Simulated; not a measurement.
# Simulated XPS, UPS and emission spectra of PtSe2, part 4 of 4

Wanted: projected DOS of PtSe2, weighted into photoemission and X-ray emission spectra, at several levels of theory.

What experiments report for this system:
- Band energy, bulk type-II Dirac point on Gamma-A at kz = 0.37 c*, against Fermi level: -1.48 eV (ARPES; single crystal cleaved in situ; 20 K). “Experimental evidence of type-II Dirac fermions in PtSe2”, 2017, arxiv:1703.04242.

DFT, PBE, plane-wave PAW, default files, scalar-relativistic (the session's first sound run).

So far. Step 2 (Self-consistent run, DOS and bands): The DOS rests on a finite mesh, so a small value at the Fermi level is uncertain. At the Fermi level the DOS is 0.39 states/eV a cell, and on the broadened curves Se 4p holds 65 % of the total there. Step 6 (Another volume): Of the bands kept, 3 cross the Fermi level on this path.

The database entry behind the starting cell has ideal inner coordinates that were not refined, so it need not match the best structure at ambient conditions.

**7. Other settings: scf.n_extra_bands = 2**

This step: DFT, PBE, plane-wave PAW, default files, scalar-relativistic; changed: scf.n_extra_bands = 2.

Some settings are changed to see whether the read-outs move.

input.yaml

```yaml
crystal:
  lattice:
    - [3.724, 0.0, 0.0]
    - [-1.862, 3.2250786037, 0.0]
    - [0.0, 0.0, 5.062]
  atoms:
    - { symbol: Pt, position: [0.0, 0.0, 0.0] }
    - { symbol: Se, position: [0.6666666667, 0.3333333333, 0.75] }
    - { symbol: Se, position: [0.3333333333, 0.6666666667, 0.25] }
kpoints:
  mp_grid: { grid: [12, 12, 6] }
scf:
  occupations: { method: fermi_dirac, width: 0.02 }
  n_extra_bands: 2
hamiltonian:
  xc: pbe
  pseudopotentials: { kind: paw }
output:
  forces: true
  stress: true
  dos:
    projected: true
    de: 0.05
    e_range: [-28, 12]
    nscf_kmesh: { grid: [18, 18, 10] }
```

Launch:

```bash
> dft run input.yaml --threads 2 --pin off --max-ram 4096MiB --backend cpu --events-out ev --progress --plain --runs-dir out
```

Numbers of over 12 decimals in the logs are rounded to 6 here.

Output:

```text
[...]
Crystal: 3 atoms, lattice volume = 60.796 Å³
Basis set: ecut = 420 eV, 1205 PW (Γ), exchange–correlation on 50×50×72 points (8 copies of the dense FFT grid, shifted against one another)
Bands: 27, of which v1, the nominal top of the filled ones, is band 25 counted from 1 (24 counted from 0)
Symmetry: 12 space group operations
[...]
k-points: 100 of 864
[...]
SCF iter   1: F=—  HF=-23462.251924 eV  |F-HF|=—  |Δ(HF+E_count)|=         —  Δρ=3.00e-3  dr2=4.22e-3  ethr=1.77e-3  ⟨swp⟩=6.0  Hψ=9928  notcnv=0
[...]
SCF iter   6: F=-23462.253440 eV  HF=-23462.253440 eV  |F-HF|=3.84e-9  |Δ(HF+E_count)|=   3.87e-8  Δρ=3.14e-6  dr2=5.79e-9  ethr=2.00e-10  ⟨swp⟩=4.7  Hψ=10527  notcnv=0
SCF 1 converged in 6 iterations: F = -23462.253440 eV  dr2 = 5.79e-9
[...]
SCF converged after 6 iterations
Free energy (F): -23462.253440 eV
[...]
Internal energy: -23462.252281 eV  (E = F + TS)
E sigma→0 (E₀):  -23462.252861 eV
Entropy (-TS):   -0.001159 eV (-0.386 meV/atom)
Fermi energy:    13.390558 eV
[...]
--- Forces (eV/Å), atoms counted from 1 ---
  atom   1  Pt    -0.00000000     0.00000000     0.00000000
  atom   2  Se     0.00000000    -0.00000000    -0.56057286
  atom   3  Se    -0.00000000     0.00000000     0.56057286
  max |Σ_I F_I| component: 2.31e-18 eV/Å
--- Stress (GPa, compression-positive) ---
        7.966624       0.000000       0.000000
        0.000000       7.966624       0.000000
       -0.000000       0.000000       6.020120
  P = ⅓ Tr σ = 7.3178 GPa (73.178 kbar)
--- Band table (eV; the first three rows and the last of 100) ---
  k-point 0: bands = [... 21 lower, 10.7233, 12.2406, 12.2406, 13.7185, 14.7785, 14.7785]
  k-point 1: bands = [... 21 lower, 10.7010, 12.1183, 12.1183, 13.0894, 14.9882, 14.9882]
  k-point 2: bands = [... 21 lower, 10.5740, 11.9036, 11.9036, 12.0408, 15.4065, 15.4065]
  k-point 99: bands = [... 21 lower, 9.1252, 9.6243, 10.7905, 10.7905, 15.3232, 15.3232]
```

Wall time 12 s (2 threads of Arm Neoverse V2, shared host); peak memory 0.49 GiB; 23 s of CPU time.

This step gave:

| Quantity | Value |
| --- | --- |
| free energy | -23462.2534 eV |
| energy at zero smearing | -23462.2529 eV |
| smearing term TS | 0.001159 eV |
| Fermi energy | 13.39 eV |
| pressure | 7.318 GPa |
| share of occupied states in no projected shell | 0.0091 of the occupied states in the window |
| DOS at the Fermi level | 0.3934 states/eV/cell |

The free energy moves by 0.0 meV an atom against the base run, the DOS at the Fermi level from 0.39 to 0.39 states/eV.

**8. Other settings**

This step: DFT, PBE, plane-wave PAW, default files, scalar-relativistic; changed: scf.occupations.method = "tetrahedron".

Some settings are changed to see whether the read-outs move.

input.yaml, as its differences from that of step 7:

```diff
@@ -12,4 +12,4 @@
 scf:
-  occupations: { method: fermi_dirac, width: 0.02 }
-  n_extra_bands: 2
+  occupations: { method: tetrahedron }
+  n_extra_bands: 10
 hamiltonian:
```

Output:

```text
Warning: output.forces, output.stress, relax.cell or npt_langevin: where a Kohn–Sham band that disperses or a degenerate level is filled in part under the method tetrahedron, the forces or the stress that this run publishes need not agree with its energy (scf.occupations.method in the input reference, under Limitations); prefer a smearing scheme for the forces or the stress
[...]
Crystal: 3 atoms, lattice volume = 60.796 Å³
Basis set: ecut = 420 eV, 1205 PW (Γ), exchange–correlation on 50×50×72 points (8 copies of the dense FFT grid, shifted against one another)
Bands: 35, of which v1, the nominal top of the filled ones, is band 25 counted from 1 (24 counted from 0)
Symmetry: 12 space group operations
[...]
k-points: 100 of 864
[...]
SCF iter   1: F=—  HF=-23462.252264 eV  |F-HF|=—  |Δ(HF+E_count)|=         —  Δρ=3.65e-3  dr2=7.21e-3  ethr=1.77e-3  ⟨swp⟩=6.0  Hψ=14658  notcnv=0  defer=3
[...]
SCF iter   7: F=-23462.253443 eV  HF=-23462.253443 eV  |F-HF|=7.91e-8  |Δ(HF+E_count)|=   3.31e-6  Δρ=8.43e-6  dr2=6.99e-8  ethr=2.00e-10  ⟨swp⟩=5.0  Hψ=16315  notcnv=0
SCF 1 converged in 7 iterations: F = -23462.253443 eV  dr2 = 6.99e-8
[...]
SCF converged after 7 iterations
Stability not checked: this state was not tested for a lower state beside it, because cold or Methfessel-Paxton smearing, or corrected tetrahedra, fill the levels in a way that the test cannot read (fill_not_monotonic; see scf.lower_state_search)
Free energy (F): -23462.253443 eV
[...]
Internal energy: -23462.253414 eV  (E = F + TS)
E sigma→0 (E₀):  -23462.253443 eV
Entropy (-TS):   -0.000029 eV (-0.010 meV/atom)
Fermi energy:    13.436637 eV
[...]
--- Forces (eV/Å), atoms counted from 1 ---
  atom   1  Pt    -0.00000000     0.00000000     0.00000000
  atom   2  Se     0.00000000    -0.00000000    -0.55228385
  atom   3  Se    -0.00000000     0.00000000     0.55228385
  max |Σ_I F_I| component: 2.31e-18 eV/Å
--- Stress (GPa, compression-positive) ---
        7.898207       0.000000      -0.000000
        0.000000       7.898207       0.000000
       -0.000000       0.000000       6.165651
  P = ⅓ Tr σ = 7.3207 GPa (73.207 kbar)
--- Band table (eV; the first three rows and the last of 100) ---
  k-point 0: bands = [... 21 lower, 10.7166, 12.2430, 12.2430, 13.7257, 14.7780, 14.7780, 16.9299, 17.5317, ... 6 higher]
  k-point 1: bands = [... 21 lower, 10.6951, 12.1209, 12.1209, 13.0958, 14.9875, 14.9875, 17.1446, 18.1594, ... 6 higher]
  k-point 2: bands = [... 21 lower, 10.5730, 11.9064, 11.9064, 12.0441, 15.4053, 15.4053, 17.7199, 19.1820, ... 6 higher]
  k-point 99: bands = [... 21 lower, 9.1270, 9.6139, 10.7851, 10.7851, 15.3234, 15.3234, 19.8659, 20.6151, ... 6 higher]
```

The job ended after 16 s (2 threads; peak memory 0.55 GiB).

This step gave:

* Fermi energy: 13.44 eV
* pressure: 7.321 GPa
* DOS at the Fermi level: 0.5877 states/eV/cell

The two runs compared:

```csv
quantity,this run,base run,difference
DOS at the Fermi level (states/eV/cell),0.5877,0.3934,0.194
```

The free energy moves by 0.0 meV an atom against the base run, the DOS at the Fermi level from 0.39 to 0.59 states/eV.

**9. Summary of results**

```json
{
  "least gap on the mesh and the path": "under 0.05 eV or none",
  "strongest listed peak within 13 eV of the zero, at 1486.7 eV": "3.5 eV binding, mostly Pt 5d",
  "Pt 5d centre of the filled part": "-4.69 eV (8.7 states an atom)",
  "PBE (20 s on 2 threads)": "no clear gap, highest Al Kα peak within 13 eV at 3.5 eV (Pt 5d)",
  "spin–orbit (4.6 min on 2 threads)": "no clear gap, highest Al Kα peak within 13 eV at 3.6 eV (Pt 5d)",
  "RPBE (20 s on 2 threads)": "no clear gap, highest Al Kα peak within 13 eV at 3.5 eV (Pt 5d)",
  "r²SCAN (38 s on 2 threads)": "no clear gap, highest Al Kα peak within 13 eV at 3.8 eV (Pt 5d)",
  "volume × 1.04 (21 s on 2 threads)": "no clear gap, highest Al Kα peak within 13 eV at 3.3 eV (Pt 5d)",
  "other settings (12 s on 2 threads)": "no clear gap, highest Al Kα peak within 13 eV at 3.5 eV (Pt 5d)",
  "other settings #2 (16 s on 2 threads)": "no clear gap, highest Al Kα peak within 13 eV at 3.5 eV (Pt 5d)"
}
```

In words: PtSe2 is without a gap at the base level, and its valence spectrum changes with photon energy as the shells' cross sections do. At 1486.7 eV the valence spectrum has its highest listed peaks within 13 eV at 2.0 eV (Pt 5d), 2.7 eV (Pt 5d), 3.5 eV (Pt 5d), 4.6 eV (Pt 5d) and 6.2 eV (Pt 5d). The shell named is the one with most of the intensity, cross sections included, not always the one with most states there. In the main run, from 1486.7 eV towards hard X-rays the Se 4s share grows by 17 points, as its cross section falls more slowly with photon energy than those of the shells it gains on. No difference from the measured values is worked out, since they weren't matched one to one with these outputs. At 60 eV the area is led by Pt 5d (93 %), at 9251.7 eV by Pt 5d (53 %). Kohn–Sham levels aren't quasiparticle energies, so peak positions are approximate. Each run has its own recipe for the spectra (widths, photon energies, in some runs the light), so peak heights and places can differ between runs for that reason too.

[Logs are printed without paths, hosts, clocks, repeated set-up lines and the standing remarks that a program may print on its own settings, such as how far it seeks lower states.]

[Hosts, paths, dates, database ids (printed as entryN), source tags and the programs' standing remarks are cut or masked in the printed files.]

[Maps of the electrostatic potential energy from the program leave out the sawtooth potential of an applied field or a dipole correction, so their vacuum need not be flat; work functions include it.]

[Peak lists hold at most the 14 tallest peaks of each spectrum; further lines can be left out.]
